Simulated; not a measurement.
# Sn_C (+1) in a 128-atom cell of C (Fd-3m)

Aim: the structure, spin and electronic states of Sn_C in C (Fd-3m) with charge +1. The model is a cell of 128 host atoms with 1 C taken out and 1 Sn put in.

Program: an electronic-structure code. Level of theory: plane-wave PAW DFT, PBEsol; relaxation and single points of a defect supercell at fixed charge in a uniform background. Results are calculated unless marked as measured.

### 1. Starting point

The cell holds 128 atoms: 127 C and 1 Sn. Cell: a = 10.052 Å, b = 10.052 Å, c = 10.052 Å, α = 60.0°, β = 60.0°, γ = 60.0°. It derives from C (space group Fd-3m). Nearest the centre at fractional (0.500, 0.500, 0.500): Sn85 at 0.00 Å, C86 at 1.54 Å, C54 at 1.54 Å, C78 at 1.54 Å, C84 at 1.54 Å, C53 at 2.51 Å, C55 at 2.51 Å, C83 at 2.51 Å. The cell carries charge +1.

Known beforehand: the electronic dielectric constant, 5.87, and the static one, 5.87, from a response run on this crystal (DFPT, PBEsol) at that run's own cell.

The cell's shortest repeat is 10.1 Å.

Spin is on, and the cell's moment is fixed at 1 μB.

### 2. Geometry, PBEsol

Each atom starts 0.05 Å or so off its site in a random direction: a symmetric start keeps its symmetry, and would miss off-centre moves and Jahn–Teller distortions. Forces are taken at one point at (¼, ¼, ¼). The cell holds 1 electron fewer than the neutral one, with a uniform background that keeps it neutral on the whole. The electron count is odd, so at least one spin is unpaired; this run locks the moment at 1 μB.

qp1_M1.relax/input.yaml

```yaml
crystal:
  lattice:
    - [0.0, 1.77688093, 1.77688093]
    - [1.77688093, 0.0, 1.77688093]
    - [1.77688093, 1.77688093, 0.0]
  atoms:
    - { symbol: C, position: [0.0, 0.0, 0.0] }
    - { symbol: C, position: [0.25, 0.25, 0.25] }
  supercell: [4, 4, 4]
  defects: [{ substitution: { at: 84, symbol: Sn } }]
total_charge: 1
basis:
  ecutwfc: 420
  xc_grid: 2
hamiltonian:
  xc: pbesol
  pseudopotentials: { kind: paw, paw: { folder: soft_1 }, xc_functional: pbe }
kpoints:
  mp_grid: { grid: [1, 1, 1], shift: [0.25, 0.25, 0.25] }
magnetization:
  spin_polarized: true
  initial_magnetization: 1
  spin_locking: { lock_magnetization: hard }
scf:
  occupations: { method: fixed }
  max_iter: 80
output:
  forces: true
  charged_corrections: { epsilon: 5.87, static_epsilon: 5.87 }
relax:
  f_tol: 0.02
  max_steps: 80
  random_displacement: { amplitude: 0.05, seed: 7987 }
checkpoint:
  write: "../qp1_M1.relax.run"
  compress: false
  write_wavefunctions: true
  write_every: 100000
```

Launch:

```sh
dft run input.yaml --threads 4 --pin off --max-ram 7536MiB --backend cpu --events-out ev --progress --plain --runs-dir out
```

Numbers of over 12 decimals in the logs are rounded to 6 here.

The log of the run:

```text
[... repeated set-up lines and file paths are left out, and long positions are rounded to six places ...]
Engine: dft, aarch64-unknown-linux-gnu
Pseudopotentials: kind: paw
Pseudopotential: C, paw, valence charge 4, recommended cutoff 420 eV (normal), soft_1/C.paw
Pseudopotential: Sn, paw, valence charge 14, recommended cutoff 420 eV (normal), soft_1/Sn.paw
Functional definition: PBEsol
  exchange = pbesol_x
  correlation = pbesol_c
Crystal: 128 atoms, lattice volume = 718.100 Å³
Basis set: ecut = 420 eV, 14163 PW (Γ), exchange–correlation on 144×144×144 points (8 copies of the dense FFT grid, shifted against one another)
Bands: 389, of which v1, the nominal top of the filled ones, is band 261 counted from 1 (260 counted from 0)
Symmetry: 1 space group operations
k-points: 1
Non-local potential: C, projectors of the file, l = 0: 2, l = 1: 2, l = 2: 1
Non-local potential: Sn, projectors of the file, l = 0: 2, l = 1: 2, l = 2: 2, l = 3: 1
PAW form: soft (Blöchl's): semilocal exchange-correlation on the pseudo side does not see the compensation charge
PAW frozen core: C, regenerated for the run's functional, and the local potential with it (the file was generated under x = pbe(κ = 0.804, μ = 0.219515), c = pbe(β = 0.066725))
PAW frozen core: Sn, regenerated for the run's functional, and the local potential with it (the file was generated under x = pbe(κ = 0.804, μ = 0.219515), c = pbe(β = 0.066725))
PAW one-centre angular grid: C, 110 points (default); XC on 64 Gauss nodes
PAW one-centre angular grid: Sn, 590 points (default); XC on 64 Gauss nodes
Initial density: superposition of atomic densities (chi_scale 0.1, normalization cell, long waves kept (reshape's long-wave potential 0.28 eV rms))
Starting moments: Σ|m| = 1 μB on 128 of 128 sites
Initial wavefunctions: pseudopotential atomic-orbital guess
Functional: x = pbesol(κ = 0.804, μ = 0.123457), c = pbesol(β = 0.046)
SCF iter   1: F=—  HF=-37290.822142 eV  |F-HF|=—  |Δ(HF+E_count)|=         —  Δρ=7.40e-2 (↑7.40e-2 ↓7.33e-2)  dr2=1.26e2  dr2_m=7.48e-3  M=1.000 μB ∫|m|=1.001 μB  β_m=0.30  ethr=3.10e-3  ⟨swp⟩=5.0  Hψ=2652  notcnv=0  defer=246
preconditioner: auto → Resta (q_TF=auto, 2.586 Å⁻¹)  ε∞=4.3  [insulator: Δε(μ)=0.186 eV  Ē_g=17.535 eV  n_scr=180 (ndim 8)  ℏωp=31.6 eV  f_vac=0.000  ε∞_Penn≈4.3]
spin=Collinear: Resta preconditioning applied to the charge; magnetization (m = ρ↑ − ρ↓) channel mixes plain (no charge-response kernel on spin).
SCF iter   2: F=—  HF=-37267.917802 eV  |F-HF|=—  |Δ(HF+E_count)|=    2.29e1  Δρ=5.24e-2 (↑5.24e-2 ↓5.19e-2)  dr2=6.06e1  dr2_m=4.83e-3  M=1.000 μB ∫|m|=1.007 μB  β_m=0.64  ethr=3.10e-3  ⟨swp⟩=3.0  Hψ=1331  notcnv=0  defer=248
SCF iter   3: F=—  HF=-37245.502647 eV  |F-HF|=—  |Δ(HF+E_count)|=    2.24e1  Δρ=6.25e-3 (↑6.00e-3 ↓6.25e-3)  dr2=7.82e-1  dr2_m=6.03e-3  M=1.000 μB ∫|m|=1.044 μB  β_m=0.70  ethr=3.10e-3  ⟨swp⟩=3.5  Hψ=1098  notcnv=0  defer=250
SCF iter   4: F=—  HF=-37245.461326 eV  |F-HF|=—  |Δ(HF+E_count)|=   4.13e-2  Δρ=1.84e-3 (↑1.82e-3 ↓1.84e-3)  dr2=4.07e-2  dr2_m=1.39e-4  M=1.000 μB ∫|m|=1.052 μB  β_m=0.81  ethr=1.50e-4  ⟨swp⟩=4.0  Hψ=1591  notcnv=0  defer=253
SCF iter   5: F=—  HF=-37245.490640 eV  |F-HF|=—  |Δ(HF+E_count)|=   2.93e-2  Δρ=4.69e-4 (↑4.53e-4 ↓4.69e-4)  dr2=4.04e-3  dr2_m=2.38e-5  M=1.000 μB ∫|m|=1.055 μB  β_m=0.79  ethr=7.82e-6  ⟨swp⟩=3.0  Hψ=1076  notcnv=0  defer=253
SCF iter   6: F=—  HF=-37245.491146 eV  |F-HF|=—  |Δ(HF+E_count)|=   5.06e-4  Δρ=8.79e-5 (↑8.58e-5 ↓8.79e-5)  dr2=1.66e-4  dr2_m=7.46e-7  M=1.000 μB ∫|m|=1.056 μB  β_m=0.82  ethr=7.75e-7  ⟨swp⟩=2.5  Hψ=1211  notcnv=0  defer=250
SCF iter   7: F=—  HF=-37245.491200 eV  |F-HF|=—  |Δ(HF+E_count)|=   5.46e-5  Δρ=2.85e-5 (↑2.71e-5 ↓2.85e-5)  dr2=1.68e-5  dr2_m=2.58e-7  M=1.000 μB ∫|m|=1.056 μB  β_m=0.81  ethr=3.18e-8  ⟨swp⟩=3.0  Hψ=1101  notcnv=0  defer=250
SCF iter   8: F=-37245.491201 eV  HF=-37245.491201 eV  |F-HF|=6.32e-8  |Δ(HF+E_count)|=   1.05e-6  Δρ=6.79e-6 (↑6.33e-6 ↓6.79e-6)  dr2=6.61e-7  dr2_m=2.19e-8  M=1.000 μB ∫|m|=1.056 μB  ethr=1.92e-9  ⟨swp⟩=4.0  Hψ=2085  notcnv=0
SCF 1 converged in 8 iterations: F = -37245.491201 eV  dr2 = 6.61e-7
  greatest PAW one-centre occupation: 0.998 electrons in one spin orbital (limit 2), on the Sn atom at site 84 (counted from 0), in its partial waves of l = 2
relax step   1: F+E_penalty+E_count = -37245.49120143 eV  Δ(F+E_penalty+E_count) = +0.000e0 eV  max|allowed force component| = 2.353e1 eV/Å  Δτ_max = 0.0000 Å  (8 SCF iters, dr2 threshold 1.00e-5 eV, accepted)
[... the SCF cycles and remarks between the steps are left out from here to the last step ...]
relax step   2: F+E_penalty+E_count = -37266.23396903 eV  Δ(F+E_penalty+E_count) = -2.074e1 eV  max|allowed force component| = 8.422e0 eV/Å  Δτ_max = 0.1923 Å  (6 SCF iters, dr2 threshold 1.00e-4 eV, accepted)
relax step   3: F+E_penalty+E_count = -37272.85883424 eV  Δ(F+E_penalty+E_count) = -6.625e0 eV  max|allowed force component| = 8.063e-1 eV/Å  Δτ_max = 0.1892 Å  (6 SCF iters, dr2 threshold 1.00e-4 eV, accepted)
relax step   4: F+E_penalty+E_count = -37272.74206280 eV  Δ(F+E_penalty+E_count) = +1.168e-1 eV  max|allowed force component| = 2.092e0 eV/Å  Δτ_max = 0.0880 Å  (6 SCF iters, dr2 threshold 4.06e-5 eV, rejected (line search))
relax step   5: F+E_penalty+E_count = -37273.00394151 eV  Δ(F+E_penalty+E_count) = -1.451e-1 eV  max|allowed force component| = 1.177e-1 eV/Å  Δτ_max = 0.0279 Å  (9 SCF iters, accepted)
relax step   6: F+E_penalty+E_count = -37273.00802712 eV  Δ(F+E_penalty+E_count) = -4.086e-3 eV  max|allowed force component| = 3.476e-2 eV/Å  Δτ_max = 0.0034 Å  (6 SCF iters, dr2 threshold 8.66e-7 eV, accepted)
relax step   7: F+E_penalty+E_count = -37273.00826912 eV  Δ(F+E_penalty+E_count) = -2.420e-4 eV  max|allowed force component| = 2.183e-2 eV/Å  Δτ_max = 0.0007 Å  (6 SCF iters, accepted)
relax step   8: F+E_penalty+E_count = -37273.00839606 eV  Δ(F+E_penalty+E_count) = -1.269e-4 eV  max|allowed force component| = 2.244e-2 eV/Å  Δτ_max = 0.0010 Å  (7 SCF iters, accepted)
relax step   9: F+E_penalty+E_count = -37273.00857308 eV  Δ(F+E_penalty+E_count) = -1.770e-4 eV  max|allowed force component| = 3.036e-2 eV/Å  Δτ_max = 0.0015 Å  (7 SCF iters, accepted)
relax step  10: F+E_penalty+E_count = -37273.00886609 eV  Δ(F+E_penalty+E_count) = -2.930e-4 eV  max|allowed force component| = 4.050e-2 eV/Å  Δτ_max = 0.0043 Å  (7 SCF iters, dr2 threshold 9.22e-7 eV, accepted)
relax step  11: F+E_penalty+E_count = -37273.00905923 eV  Δ(F+E_penalty+E_count) = -1.931e-4 eV  max|allowed force component| = 2.968e-2 eV/Å  Δτ_max = 0.0011 Å  (6 SCF iters, dr2 threshold 1.64e-6 eV, accepted)
relax step  12: F+E_penalty+E_count = -37273.00913042 eV  Δ(F+E_penalty+E_count) = -7.119e-5 eV  max|allowed force component| = 3.548e-2 eV/Å  Δτ_max = 0.0025 Å  (7 SCF iters, dr2 threshold 4.73e-7 eV, accepted)
relax step  13: F+E_penalty+E_count = -37273.00914070 eV  Δ(F+E_penalty+E_count) = -1.027e-5 eV  max|allowed force component| = 3.947e-2 eV/Å  Δτ_max = 0.0016 Å  (4 SCF iters, dr2 threshold 6.76e-7 eV, accepted)
relax step  14: F+E_penalty+E_count = -37273.00918353 eV  Δ(F+E_penalty+E_count) = -4.283e-5 eV  max|allowed force component| = 5.240e-3 eV/Å  Δτ_max = 0.0011 Å  (5 SCF iters, dr2 threshold 1.56e-6 eV, accepted)
relax step  15: F+E_penalty+E_count = -37273.00918354 eV  Δ(F+E_penalty+E_count) = -1.506e-8 eV  max|allowed force component| = 5.256e-3 eV/Å  Δτ_max = 0.0000 Å  (4 SCF iters, accepted)
SCF iter   1: F=—  HF=-37273.009904 eV  |F-HF|=—  |Δ(HF+E_count)|=         —  Δρ=9.92e-5 (↑2.70e-5 ↓9.92e-5)  dr2=1.45e-4  dr2_m=1.37e-5  M=1.000 μB ∫|m|=1.066 μB  β_m=0.30  ethr=3.11e-7  ⟨swp⟩=3.0  Hψ=946  notcnv=0  defer=241
SCF iter   2: F=—  HF=-37273.009889 eV  |F-HF|=—  |Δ(HF+E_count)|=   1.51e-5  Δρ=4.03e-5 (↑1.95e-5 ↓4.03e-5)  dr2=1.71e-5  dr2_m=2.40e-6  M=1.000 μB ∫|m|=1.066 μB  β_m=0.38  ethr=2.78e-8  ⟨swp⟩=2.0  Hψ=895  notcnv=0  defer=241
SCF iter   3: F=—  HF=-37273.009190 eV  |F-HF|=—  |Δ(HF+E_count)|=   6.99e-4  Δρ=1.52e-5 (↑1.08e-5 ↓1.52e-5)  dr2=2.16e-6  dr2_m=3.41e-7  M=1.000 μB ∫|m|=1.066 μB  β_m=0.59  ethr=3.28e-9  ⟨swp⟩=2.0  Hψ=1054  notcnv=0  defer=241
iter 4 did not close the SCF: its close was put off for a magnetic moment that had not settled (scf_convergence_deferred on its scf_iter line)
SCF iter   4: F=-37273.009189 eV  HF=-37273.009189 eV  |F-HF|=4.54e-8  |Δ(HF+E_count)|=   4.47e-7  Δρ=2.05e-6 (↑2.05e-6 ↓1.54e-6)  dr2=7.10e-8  dr2_m=5.12e-9  M=1.000 μB ∫|m|=1.066 μB  β_m=0.66  ethr=1.92e-11  ⟨swp⟩=3.0  Hψ=2465  notcnv=0
iter 5 did not close the SCF: its close was put off for a magnetic moment that had not settled (scf_convergence_deferred on its scf_iter line)
SCF iter   5: F=-37273.009189 eV  HF=-37273.009189 eV  |F-HF|=1.99e-9  |Δ(HF+E_count)|=   8.27e-9  Δρ=8.24e-7 (↑5.99e-7 ↓8.24e-7)  dr2=6.35e-9  dr2_m=1.97e-9  M=1.000 μB ∫|m|=1.066 μB  β_m=0.72  ethr=1.36e-11  ⟨swp⟩=2.0  Hψ=2104  notcnv=0
SCF iter   6: F=-37273.009189 eV  HF=-37273.009189 eV  |F-HF|=9.39e-10  |Δ(HF+E_count)|=  8.22e-10  Δρ=3.60e-7 (↑1.59e-7 ↓3.60e-7)  dr2=1.54e-9  dr2_m=3.15e-10  M=1.000 μB ∫|m|=1.066 μB  ethr=1.22e-12  ⟨swp⟩=1.0  Hψ=1845  notcnv=0
SCF 16 converged in 6 iterations: F = -37273.009189 eV  dr2 = 1.54e-9
relax step  16: F+E_penalty+E_count = -37273.00918911 eV  Δ(F+E_penalty+E_count) = -5.572e-6 eV  max|allowed force component| = 6.147e-3 eV/Å  Δτ_max = 0.0004 Å  (6 SCF iters, accepted)
NSCF: frozen V_eff on 1 k-points
the band table was solved once a step of the walk had ended and its energy, with any forces and stress, was formed, with the checks that follow a solve (3735 applications of the Hamiltonian). They found nothing against the state; [...]
SCF converged after 6 iterations
Stability checked in part: among states of this total moment the steps that led to this state did not find it unstable. No probe was made; neither looks for a lower state of another moment (fixed_total_moment; see scf.lower_state_search)
Magnetization: 1.0000 μB (261.0000 up, 260.0000 down)
Absolute magnetization: 1.0714 μB (∫|ρ↑−ρ↓|, with the PAW one-centre terms)
Spin contamination: 0.0006 ħ² per cell (⟨S²⟩ above its minimum at these occupations)
Per-site moments (μB) at R_I (Å): [(0.000749259, 0.633864), (0.0022627, 0.633617), (0.000826819, 0.633146), [... 125 left out ...]
Free energy (F): -37273.009189 eV
Harris-Foulkes:  -37273.009189 eV  (|F-HF|=9.39e-10)
Internal energy: -37273.009189 eV  (E = F + TS)
E sigma→0 (E₀):  -37273.009189 eV
Fermi energy:    14.083218 (↑ 14.052861, ↓ 14.083218) eV
--- Per-component energies (eV) ---
  E_band       = 2388.933238
  E_kinetic    = 11655.572784
  E_local      = -7734.458363  (includes V_loc(G=0)·N_el)
  E_nonlocal   = 3072.017758
  E_hartree    = 2138.163867
  E_xc         = -6159.459743
  E_vxc        = -7557.420288  (∫ρ·V_xc dr)
  E_paw        = -16504.588906  (= ΣΔE_a)
  E_vpaw       = -1323.109353  (= ΣTr[D̂ρ^β])
  E_aug_tail   = 0.002896  (compensation charges beyond the density's cutoff)
  E_ewald      = -23743.224083
  E_core_change = 2.964601  (= ΣΔE_core)
  E_smearing   = -0.000000  (= −TS)
  E_closure    = -0.000000  (closes the sum)
  E_deformation_potential = 22.253846  (in the stress; not in F)
  Σ components = -37273.009189   (vs F -37273.009189, Δ=0.00e0)
--- Forces (eV/Å), atoms counted from 1 ---
  atom   1  C      0.00063433    -0.00012428    -0.00142319
  atom   2  C      0.00003107    -0.00012131    -0.00032373
  [... 50 atoms left out ...]
  atom  53  C      0.00050906    -0.00043546    -0.00048106
  atom  54  C     -0.00223078     0.00310553     0.00260054
  atom  55  C      0.00107299    -0.00049653    -0.00047425
  [... 5 atoms left out ...]
  atom  61  C      0.00138890    -0.00096103     0.00078713
  [... 16 atoms left out ...]
  atom  78  C     -0.00067495     0.00015308     0.00133950
  atom  79  C      0.00185084    -0.00117145     0.00155600
  [... 4 atoms left out ...]
  atom  84  C     -0.00159496     0.00062331     0.00118206
  atom  85  Sn    -0.00414506    -0.00358865    -0.00614758
  atom  86  C      0.00263992     0.00322267     0.00268026
  atom  87  C      0.00009004     0.00045640     0.00108042
  [... 41 atoms left out ...]
  max |Σ_I F_I| component: 1.59e-5 eV/Å
--- Charged-cell corrections in eV (Makov–Payne, q = +1.000 e, ε = 5.870) ---
  F (periodic)     = -37273.009189  (uncorrected; the corrections below are reported, never added to it)
  E_corr1          = +0.395605  (monopole, q²α_M/2εL)
  F Makov-Payne    = -37272.613584  (F + E_corr1; no measured alignment; for a localised charge, not one spread in a band: unchecked)
  no potential alignment in this run, which stands beside a crystal: run the host's input off dft write-host-input, and read the two finished runs by dft place-levels (neither reads a slab, a wire or a sheet, whose cell leaves a vacuum)
--- Band table (eV) ---
  k-point 0 ↑: bands = ["-7.8455", "-7.7704", "-7.7611", "-7.7152", [... 381 left out ...] "24.7399", "24.7577", "24.8056", "24.8220"]
  k-point 0 ↓: bands = ["-7.7827", "-7.7511", "-7.7329", "-7.7030", [... 381 left out ...] "24.7577", "24.7695", "24.8156", "24.8334"]
--- Relaxed structure (16 steps of the walk, 15 accepted, 0 SCFs on fresh bases) ---
  F+E_penalty+E_count = -37273.00918911 eV   max|allowed force component| = 6.147e-3 eV/Å
  atoms:
    - { symbol: C, position: [-0.000339, 4.725728665051315e-5, 2.3700101994983565e-5] }
    - { symbol: C, position: [0.061998, 0.062598, 0.062574] }
    [... 50 atoms left out ...]
    - { symbol: C, position: [0.242255, 0.500986, 0.500968] }
    - { symbol: C, position: [0.268894, 0.576491, 0.576457] }
    - { symbol: C, position: [0.243382, 0.500571, 0.754967] }
    [... 5 atoms left out ...]
    - { symbol: C, position: [0.243366, 0.754987, 0.500560] }
    [... 16 atoms left out ...]
    - { symbol: C, position: [0.573914, 0.271297, 0.577286] }
    - { symbol: C, position: [0.501566, 0.240186, 0.756313] }
    [... 4 atoms left out ...]
    - { symbol: C, position: [0.573909, 0.577313, 0.271268] }
    - { symbol: Sn, position: [0.501140, 0.499928, 0.499910] }
    - { symbol: C, position: [0.575354, 0.576810, 0.576788] }
    - { symbol: C, position: [0.501729, 0.501653, 0.756026] }
    [... 41 atoms left out ...]
```

Elapsed: 8.5 min, on 4 threads of Arm Neoverse V1, shared host; peak memory 3.4 GiB; 33 min of CPU time.

Relaxation path:

```csv
step,energy less that of the first step (eV),largest force component (eV/Å)
1,0.0000,23.5275
2,-20.7428,8.4223
3,-27.3676,0.8063
4,-27.2509,2.0924
5,-27.5127,0.1177
6,-27.5168,0.0348
7,-27.5171,0.0218
8,-27.5172,0.0224
9,-27.5174,0.0304
10,-27.5177,0.0405
11,-27.5179,0.0297
12,-27.5179,0.0355
13,-27.5179,0.0395
14,-27.5180,0.0052
15,-27.5180,0.0053
16,-27.5180,0.0061
```

Relaxation step 4 was tried and not accepted.

The atoms that moved most (Å, from the sites as typed, ahead of the random displacement, the mean shift of all atoms taken out):

```csv
atom,dx,dy,dz,length
C54,0.197,-0.209,-0.209,0.355
C86,0.202,0.195,0.195,0.342
C84,-0.189,-0.210,0.188,0.339
C78,-0.189,0.188,-0.210,0.339
C79,-0.026,0.058,-0.057,0.085
C91,-0.026,-0.057,0.058,0.085
C87,0.053,0.057,0.026,0.082
C93,0.053,0.026,0.057,0.082
```

The largest force component ends at 0.0061 eV/Å, within the tolerance of 0.02 eV/Å. The energy fell by 27.52 eV, counted from the randomly displaced start.

Neighbours of Sn85 at the end:

```csv
atom,distance (Å)
C86,1.871
C78,1.877
C84,1.877
C54,1.906
C115,2.571
C109,2.572
C55,2.577
C117,2.577
C61,2.577
C93,2.586
C87,2.586
C53,2.592
C83,2.594
C77,2.594
C91,2.594
C79,2.594
```

(Part 1 of 2 ends here.)

[Logs are printed without paths, hosts, clocks, repeated set-up lines and the standing remarks that a program may print on its own settings, such as how far it seeks lower states.]

[Hosts, paths, dates, database ids (printed as entryN), source tags and the programs' standing remarks are cut or masked in the printed files.]

[A defect's name tells the site on which it was built; relaxed atoms can leave that site.]

[For some hosts the program warned that the k-mesh of the response run may be too coarse for force constants and the static dielectric constant; such warnings are not shown here.]
